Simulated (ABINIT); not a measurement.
# Li2O (Fm-3m): G0W0 in ABINIT against the screening cutoff in the self-energy, part 2 of 2

Aim: move the screening cutoff in the self-energy of a G0W0 run on Li2O (Fm-3m) over a wide range.

ABINIT 10.8.3; LDA and many-body steps on it, plane waves. Known limits of the many-body steps: not at the basis limit; coarse k mesh.

So far. Step 2 (Screening, 4×4×4 mesh, 79 bands, screening to 217.7 eV): Local fields lower ε∞ by 9 %. On a Γ-centred mesh this coarse the value itself is usually too large, while a short band sum pulls it down. Step 5 (2.8 Ha): The gap on the mesh goes from 4.84 eV to 7.44 eV, a correction of +2.60 eV.

### 6. 4 Ha

Level of this step: G0W0 on LDA, plane waves, norm-conserving pseudopotentials (ABINIT).

The input, run.abi:

```
acell 3*1.0 Angstrom
rprim 
  0.000000000000 2.305000000000 2.305000000000
  2.305000000000 0.000000000000 2.305000000000
  2.305000000000 2.305000000000 0.000000000000
ntypat 2
znucl 3 8
natom 3
typat 1 1 2
xred 
  0.250000000000 0.250000000000 0.250000000000
  0.750000000000 0.750000000000 0.750000000000
  0.000000000000 0.000000000000 0.000000000000
pp_dirpath "pseudos"
pseudos "Li.upf, O.upf"
ecut 36
ngkpt 4 4 4
nshiftk 1
shiftk 0 0 0
kptopt 1
chksymbreak 0
istwfk *1
occopt 1
irdwfk 1
optdriver 4
nband 79
gwcalctyp 0
ecutsigx 36
symsigma 1
nkptgw 2
kptgw 
  0.0000000000 0.0000000000 0.0000000000
  0.5000000000 0.5000000000 0.0000000000
bdgw 
  4 10
  5 9
ecuteps 4
irdscr 1
ppmodel 1
indata_prefix "in"
outdata_prefix "out"
tmpdata_prefix "tmp"
```

Command:

```bash
> OMP_NUM_THREADS=1 mpirun -n 4 abinit run.abi > log
```

Log:

```text
.Version 10.8.3 of ABINIT. v10.8.2 released Aug 2026.

 Symmetries : space group Fm -3 m (#225); Bravais cF (face-center cubic)
[... echo of the input left out ...]
== DATASET  1 ==================================================================
-   mpi_nproc: 4, omp_nthreads: 1 (-1 if OMP is not activated)

--- !DatasetInfo
iteration_state: {dtset: 1, }
dimensions: {natom: 3, nkpt: 8, mband: 79, nsppol: 1, nspinor: 1, nspden: 1, mpw: 1724, }
cutoff_energies: {ecut:  36.0, pawecutdg:  -1.0, }
[...]
Band     E0 <VxcDFT>   SigX SigC(E0)      Z dSigC/dE  Sig(E)    E-E0       E
[...]
8  13.891 -12.976  -5.959  -4.501   0.826  -0.211 -10.898   2.077  15.969
        9  13.891 -12.976  -5.959  -4.501   0.826  -0.211 -10.898   2.077  15.969

== END DATASET(S) ==============================================================
================================================================================

 -outvars: echo values of variables after computation  --------
           etotal      0.0000000000E+00
            nband          79
             nkpt           8
          spgroup         225
 [... the other variables as echoed above ...]

 Calculation completed.
```

It took 2.5 s on 4 MPI ranks of Intel Xeon 6975P-C (Granite Rapids), shared host; peak memory 0.13 GiB; 8.8 s of CPU time.

Numbers from this step:

```yaml
g0w0_gap_on_the_points_computed: 7.378 eV
starting_gap_on_the_mesh: 4.840 eV
k_of_the_valence_top: 0, 0, 0
k_of_the_conduction_bottom: 0.5, 0.5, 0
least_direct_g0w0_gap_on_the_computed_points: 7.808 eV
```

Against the run before, the gap moves by −0.063 eV.

### 7. 6 Ha

run.abi: that of step 6 with these lines changed.

```diff
@@ -36,3 +36,3 @@
   5 9
-ecuteps 4
+ecuteps 6
 irdscr 1
```

Log:

```text
.Version 10.8.3 of ABINIT. v10.8.2 released Aug 2026.

 Symmetries : space group Fm -3 m (#225); Bravais cF (face-center cubic)
[... echo of the input left out ...]
== DATASET  1 ==================================================================
-   mpi_nproc: 4, omp_nthreads: 1 (-1 if OMP is not activated)

--- !DatasetInfo
iteration_state: {dtset: 1, }
dimensions: {natom: 3, nkpt: 8, mband: 79, nsppol: 1, nspinor: 1, nspden: 1, mpw: 1724, }
cutoff_energies: {ecut:  36.0, pawecutdg:  -1.0, }
[...]
Band     E0 <VxcDFT>   SigX SigC(E0)      Z dSigC/dE  Sig(E)    E-E0       E
[...]
8  13.891 -12.976  -5.959  -4.521   0.823  -0.215 -10.921   2.054  15.946
        9  13.891 -12.976  -5.959  -4.521   0.823  -0.215 -10.921   2.054  15.946

== END DATASET(S) ==============================================================
================================================================================

 -outvars: echo values of variables after computation  --------
           etotal      0.0000000000E+00
            nband          79
             nkpt           8
          spgroup         225
 [... the other variables as echoed above ...]

 Calculation completed.
```

Run time: 3.4 s. Hardware: 4 MPI ranks; peak memory 0.51 GiB; 13 s of CPU time.

Numbers from this step:

* G0W0 gap on the points computed: 7.401 eV
* starting gap on the mesh: 4.840 eV
* k of the valence top: 0, 0, 0
* k of the conduction bottom: 0.5, 0.5, 0
* least direct G0W0 gap on the computed points: 7.869 eV

Against the run before, the gap moves by +0.023 eV.

### 8. 8 Ha

run.abi: that of step 7 with these lines changed.

```diff
@@ -36,3 +36,3 @@
   5 9
-ecuteps 6
+ecuteps 8
 irdscr 1
```

Log:

```text
.Version 10.8.3 of ABINIT. v10.8.2 released Aug 2026.

 Symmetries : space group Fm -3 m (#225); Bravais cF (face-center cubic)
[... echo of the input left out ...]
== DATASET  1 ==================================================================
-   mpi_nproc: 4, omp_nthreads: 1 (-1 if OMP is not activated)

--- !DatasetInfo
iteration_state: {dtset: 1, }
dimensions: {natom: 3, nkpt: 8, mband: 79, nsppol: 1, nspinor: 1, nspden: 1, mpw: 1724, }
cutoff_energies: {ecut:  36.0, pawecutdg:  -1.0, }
[...]
Band     E0 <VxcDFT>   SigX SigC(E0)      Z dSigC/dE  Sig(E)    E-E0       E
[...]
8  13.891 -12.976  -5.959  -4.520   0.821  -0.218 -10.925   2.051  15.942
        9  13.891 -12.976  -5.959  -4.520   0.821  -0.218 -10.925   2.051  15.942

== END DATASET(S) ==============================================================
================================================================================

 -outvars: echo values of variables after computation  --------
           etotal      0.0000000000E+00
            nband          79
             nkpt           8
          spgroup         225
 [... the other variables as echoed above ...]

 Calculation completed.
```

It took 4.7 s on 4 MPI ranks; peak memory 0.52 GiB.

This step gave:

* G0W0 gap on the points computed: 7.408 eV
* starting gap on the mesh: 4.840 eV
* k of the valence top: 0, 0, 0
* k of the conduction bottom: 0.5, 0.5, 0
* least direct G0W0 gap on the computed points: 7.887 eV

Against the run before, the gap moves by +0.007 eV.

### 9. The runs together

Times are wall times on 4 MPI ranks of Intel Xeon 6975P-C (Granite Rapids), shared host, good to a factor of about two. A run's time includes the screening step that it read.

```
   run   mesh  bands  screening cutoff (eV)  DFT gap (eV)  gap on the mesh (eV)  direct (eV)  ε∞ used   time
0.8 Ha  4×4×4     79                   21.8         4.840                 8.265        8.594     2.82  8.5 s
1.6 Ha  4×4×4     79                   43.5         4.840                 7.644        7.979     2.82  8.7 s
2.8 Ha  4×4×4     79                   76.2         4.840                 7.441        7.803     2.82  8.9 s
  4 Ha  4×4×4     79                  108.8         4.840                 7.378        7.808     2.82  9.1 s
  6 Ha  4×4×4     79                  163.3         4.840                 7.401        7.869     2.82   10 s
  8 Ha  4×4×4     79                  217.7         4.840                 7.408        7.887     2.82   11 s
```

### 10. Outcome

| Item | Value |
| --- | --- |
| 0.8 Ha | 8.265 eV |
| 1.6 Ha | 7.644 eV |
| 2.8 Ha | 7.441 eV |
| 4 Ha | 7.378 eV |
| 6 Ha | 7.401 eV |
| 8 Ha | 7.408 eV |
| known limits | not at the basis limit; coarse k mesh |

What this shows: The setting moved: screening cutoff in the self-energy. From 0.8 Ha to 8 Ha the gap moves by −0.86 eV, not steadily: it passes through 7.38 eV. It holds to 0.03 eV from 4 Ha on. Bands and screening cutoff are coupled, so a series along one setting does not show full convergence. Bands and cutoff are finite, so the gap is not at the basis limit. The miss can reach some tenths of an eV and take either sign; the mesh is an error of its own. In the G0W0 runs levels were corrected at 2 k points alone, so a gap called «on the mesh» is the least over those, and an edge elsewhere would be missed. The 4×4×4 mesh is coarse for this cell, which bears on the long-range parts of exchange and screening.

[Paths, hosts, dates, memory and timing lines, banners, echoed tables and standing remarks are left out of the program output.]

[Logs are printed without paths, hosts, clocks, repeated set-up lines and the standing remarks that a program may print on its own settings, such as how far it seeks lower states.]

[Runs of the session that timed out or met a known fault of the program may be left out.]

[Hosts, paths, dates, database ids (printed as entryN), source tags and the programs' standing remarks are cut or masked in the printed files.]

[G0W0 gaps are taken among the corrected bands and points alone; a level outside them can change the order at an edge.]

[Where the unnamed code stands beside ABINIT at settings called matched, ABINIT's density can come from a denser mesh and the files from another edition; pairs whose starting gaps differed by over 0.03 eV were left out, so agreement reads better than it is.]
